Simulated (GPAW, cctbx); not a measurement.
# How far are the atoms of NbB2 from free atoms?

Aim: compute the bonding part of the density of NbB2, find which reflections carry it, and see how it biases an ordinary refinement.

**Measured cell.** a = 3.1125 Å, c = 3.2653 Å, by powder XRD, Rietveld (“Evidence of unconventional superconductivity in the Ni-doped NbB2 system”, 2018, arxiv:1810.09976).

The structure was built from the AlB2 structure type, with a starting volume within about 10 % of a database entry's, and then relaxed; it need not be the stable form. All numbers below are calculated, apart from the measured values cited.

### 1. Find the equilibrium geometry

The density hangs on the geometry, so cell and atoms are relaxed first, with the symmetry held. The cutoff is set higher than for the density because stress converges slowly with plane waves.

Settings: GPAW 26.7.0, PBE, 670 eV, 7×7×6 k-points (along the axes of the calculation cell), Fermi–Dirac width 0.1 eV, BFGS to 0.03 eV/Å.

```text
cell
1.0
     3.075792810    0.000000000    0.000000000
    -1.537896405    2.663714710    0.000000000
     0.000000000    0.000000000    3.463682030
Nb B
1 2
Direct
0.000000000 0.000000000 0.000000000
0.333333333 0.666666667 0.500000000
0.666666667 0.333333333 0.500000000
```

```console
$ OMP_NUM_THREADS=1 mpirun -n 4 gpaw python run.py > gpaw.log
```

```text
BFGS:    0      -25.953547        0.669842
BFGS:    1      -25.959617        0.599636
BFGS:    2      -25.981296        0.313836
BFGS:    3      -25.983662        0.261755
BFGS:    4      -25.990944        0.008432
cell  3.0998 3.0998 3.3388  90.00 90.00 120.00
volume 27.783 A^3, largest force 0.000 eV/A, largest stress 0.15 GPa
```

After 4 steps the volume has changed by -2.1 % and the energy by -0.037 eV; the largest stress left is 0.15 GPa. It took 25 s on 4 cores of Arm Neoverse N1 (shared host), peak memory 0.73 GiB.

Relaxed structure: P6/mmm (no. 191), a = 3.0998 Å, b = 3.0998 Å, c = 3.3388 Å, α = 90.00°, β = 90.00°, γ = 120.00°.

| atom | mult. | x | y | z |
| --- | --- | --- | --- | --- |
| Nb1 | 1 | 0 | 0 | 0 |
| B1 | 2 | 1/3 | 2/3 | 1/2 |

The relaxed a is -0.4 % from the measured value and c +2.3 %; the calculation has no thermal expansion or zero-point motion.

### 2. The all-electron density

X-rays see the whole electron density, so the PAW density is rebuilt with its core regions. Subtracting spherical free atoms from the same code cancels the cores and leaves the deformation density Δρ, the part due to bonding.

Settings: PBE, 550 eV, 9×9×7 k-points (along the axes of the calculation cell), Fermi–Dirac width 0.1 eV; primitive cell of 3 atoms.

```console
$ OMP_NUM_THREADS=1 mpirun -n 4 gpaw python run.py > gpaw.log
```

```text
|iter:   1|       0s |  -29.480066 | +0.29 |       |
|iter:   2|       0s |  -28.476560 | -1.61 | -0.79 |
|iter:   3|       1s |  -25.985158 | -0.37 | -0.85 |
...
|iter:   7|       3s |  -25.977428c| -5.59 | -3.36 |
|iter:   8|       4s |  -25.977430c| -7.21 | -4.09c|
|iter:   9|       4s |  -25.977430c| -7.53c| -4.74c|
```

```text
grid (36, 36, 40)  electrons 51.000  moved by bonding 0.627 e
deformation density beyond 0.5 A of the nuclei: max 0.145, min -0.141 e/A^3
atom        x       y       z   Voronoi charge  moment
Nb1    0.0000  0.0000  0.0000      0.554       0.00
B 2    0.3333  0.6667  0.5000     -0.277       0.00
B 3    0.6667  0.3333  0.5000     -0.277       0.00
mean inner potential of superposed free atoms 28.253 V
total magnetic moment 0.000 muB
```

Deformation density in a plane through the shortest contact of the B atom at the origin, in 0.01 e/Å³ (clipped at ±99); x from -1.6 to 3.4 Å, y from 2.4 down to -2.4 Å:

```text
  1   1   6  13  12   4   0   2   2   0   4  12  13   6   1   1
  6   0   6  10   8   4   0  -1  -1   0   4   8  10   5   0   6
 12   .   .   .   0   0  -1  -2  -2  -1   0   0   .   .   .  12
  8   2   .  10   6   3   0  -2  -2   0   3   6  10   .   2   8
  1   0   5  13  13   5   0   1   1   0   5  13  13   5   0   1
 -1   0   4   7  10   .   1   7   7   1   .  10   7   4   0  -1
 -2  -1   0  -1   .   .   .  13  13   .   .   .  -1   0  -1  -2
 -1   0   4   7  10   .   1   7   7   1   .  10   7   4   0  -1
  1   0   5  13  13   5   0   1   1   0   5  13  13   5   0   1
  8   2   .  10   6   3   0  -2  -2   0   3   6  10   .   2   8
 12   .   .   .   0   0  -1  -2  -2  -1   0   0   .   .   .  12
  6   0   5  10   8   4   0  -1  -1   0   4   8  10   6   0   6
  1   1   6  13  12   4   0   2   2   0   4  12  13   6   1   1
```

Atoms in or within 0.15 Å of the plane: B (0.0, 0.0), B (2.7, 1.6), B (2.7, -1.6), B (-0.9, 1.6), B (-0.9, -1.6), B (1.8, 0.0) Å. Dots mark points within about 0.45 Å of a nucleus; large values next to them are atomic features.

B gains most (-0.28 e) and Nb loses most (+0.55 e), as electronegativity suggests. Such charges fall far short of formal ones, since overlapping free atoms already put density on their neighbours. Along the shortest contact from the B atom at the map's origin, B–B at 1.79 Å, Δρ is +0.14 e/Å³ at the midpoint: a bond charge, the mark of covalency. At the midpoints of other shortest contacts it is -0.01 (Nb–B, 2.45 Å) and +0.01 (Nb–Nb, 3.10 Å) e/Å³. Point values carry grid noise of about 0.01 e/Å³. The run needed 9 iterations, 12 s.

### 3. From the density to structure factors

The Fourier components of Δρ, added to those of the free atoms, give the static X-ray structure factors; the Mott–Bethe relation turns them into the Fourier components V of the potential that fast electrons feel.

```text
static structure factors of the conventional cell: F in electrons, V (Mott-Bethe) in volts
   h  k  l      d  |F| table  |F| free   |F| DFT   change   |V| free  |V| DFT  change %
   0  0  1  3.3388    28.265    28.253    27.724   -0.529     5.052    6.025     19.3
   1  0  0  2.6845    30.140    30.116    29.667   -0.450     6.995    7.530      7.6
   1  0  1  2.0921    32.767    32.745    32.713   -0.032     9.571    9.594      0.2
   0  0  2  1.6694    31.700    31.713    31.738    0.025     8.867    8.856     -0.1
   1  1  0  1.5499    30.573    30.601    30.562   -0.039     8.084    8.100      0.2
   1  0  2  1.4176    23.867    23.904    23.962    0.057     4.010    3.991     -0.5
   1  1  1  1.4058    21.987    22.023    22.125    0.102     2.927    2.894     -1.1
   2  0  0  1.3423    23.218    23.266    23.429    0.163     3.785    3.736     -1.3
   2  0  1  1.2454    25.683    25.737    25.730   -0.007     5.185    5.186      0.0
   1  1  2  1.1358    26.085    26.124    26.183    0.060     5.295    5.282     -0.2
   0  0  3  1.1129    19.419    19.467    19.467   -0.001     2.357    2.357      0.0
   2  0  2  1.0461    20.310    20.340    20.387    0.047     2.827    2.819     -0.3
   1  0  3  1.0281    23.206    23.220    23.255    0.035     3.972    3.966     -0.2
   2  1  0  1.0146    19.967    19.987    19.986   -0.001     2.720    2.720      0.0
```

The largest X-ray change is -0.53 e on 001, 1.9 % of |F|. For electrons V goes as (Z − F)/g², so a change of F counts against Z − F, which is small at low angle and wherever the atoms' terms cancel: |V| of 001 moves by +19.3 % (5.05 to 6.03 V) against -1.9 % in |F|. The last three rows change by 0.05 e or less, against 0.53 e at the top: the effect is concentrated at low angle. The tabulated Hartree–Fock atoms differ from the free DFT atoms by up to 0.05 e, so the choice of reference atom matters too.

### 4. The functional ladder

The same geometry is run with other functionals, to see whether the bonding signal is larger than the spread between approximations. Free atoms are LDA for LDA and PBE otherwise; meta-GGAs and hybrids keep PBE cores. Any other changed setting is in the row's label.

| run | ΔF 001 (e) | ΔF 100 (e) | ΔF 200 (e) | q(B) (e) | moved (e) | time |
| --- | --- | --- | --- | --- | --- | --- |
| PBE | -0.529 | -0.450 | +0.163 | -0.277 | 0.627 | 12 s |
| LDA | -0.537 | -0.447 | +0.152 | -0.272 | 0.615 | 11 s |
| RPBE | -0.523 | -0.446 | +0.165 | -0.277 | 0.623 | 12 s |
| r2SCAN | -0.526 | -0.458 | +0.168 | -0.285 | 0.647 | 23 s |
| PBE 300 eV | -0.522 | -0.446 | +0.170 | -0.278 | 0.624 | 7.7 s |
| PBE 750 eV | -0.529 | -0.450 | +0.163 | -0.278 | 0.626 | 14 s |
| PBE 3×3×3 | -0.574 | -0.432 | +0.154 | -0.281 | 0.628 | 7.6 s |
| PBE 2×2×1 (unsound) | -0.672 | -0.209 | +0.240 | -0.217 | 0.537 | 6.9 s |

At the base's settings ΔF(001) spans -0.537 to -0.523 e, a spread of 3 % of the PBE value; over the three listed reflections the spread is at most 10 %, so sign and size hold across the functionals. The run marked unsound (k-mesh far too coarse) misses ΔF(001) by 0.143 e. Times are from shared hosts.

### 5. Refining ordinary atoms against data with bonding

Routine crystallography fits spherical atoms. To see the bias, intensities are simulated from tabulated atoms plus the DFT change ΔF, so that bonding alone can misfit (1858 reflections of the full sphere, merged to the counts below, to 0.4 Å, 1 % proportional noise plus counting noise, assumed isotropic U as listed, Δρ smeared by the mean U) and refined with cctbx over different ranges.

```csv
range,data,R1,GooF,U Nb1 (true 0.0047),U B1 (true 0.0085),largest shift (Å),"Δρ max, min (e/Å³)"
all data,124,0.0028,1.19,0.0047,0.0087,0.0000,"0.17, -0.17"
"low resolution, d > 0.84",20,0.0040,2.03,0.0046,0.0088,0.0000,"0.15, -0.13"
"high order, d < 0.75",99,0.0020,0.92,0.0047,0.0087,0.0000,"0.10, -0.10"
"occupancies free, d > 0.7",31,0.0035,1.72,0.0047,0.0093,0.0000,"0.19, -0.16"
```

With all data GooF is 1.19, diluted by the many high-angle data; the misfit shows at low resolution; the top residual peak, near noise level, lies 0.89 Å from B and 0.89 Å from B, between them. No U is off by more than 3 s.u. at low resolution. Symmetry fixes every coordinate, so the shifts are zero by construction. With Nb1 held at 1 and the scale free, the other occupancies refine to B1 1.012(0.014), within three s.u. of full.

### 6. Answer

Bonding moves 0.63 e in the primitive cell of NbB2 and changes the structure factors of the conventional cell in the table above by at most 0.53 e (001, 1.9 %). The shortest bond, B–B, has Δρ = +0.14 e/Å³ at its midpoint, a covalent bond charge. At the base's settings ΔF(001) spans -0.537 to -0.523 e, a spread of 3 % of the PBE value; over the three listed reflections the spread is at most 10 %, so sign and size hold across the functionals. With all data GooF is 1.19, diluted by the many high-angle data. Limits: static density, frozen cores, no spin–orbit coupling.

[Outputs are excerpts: Python notices, other lines and further rows are left out; steps that failed or that the build refused (PBEsol, TPSS) are not shown.]

[Logs are printed without paths, hosts, clocks, repeated set-up lines and the standing remarks that a program may print on its own settings, such as how far it seeks lower states.]
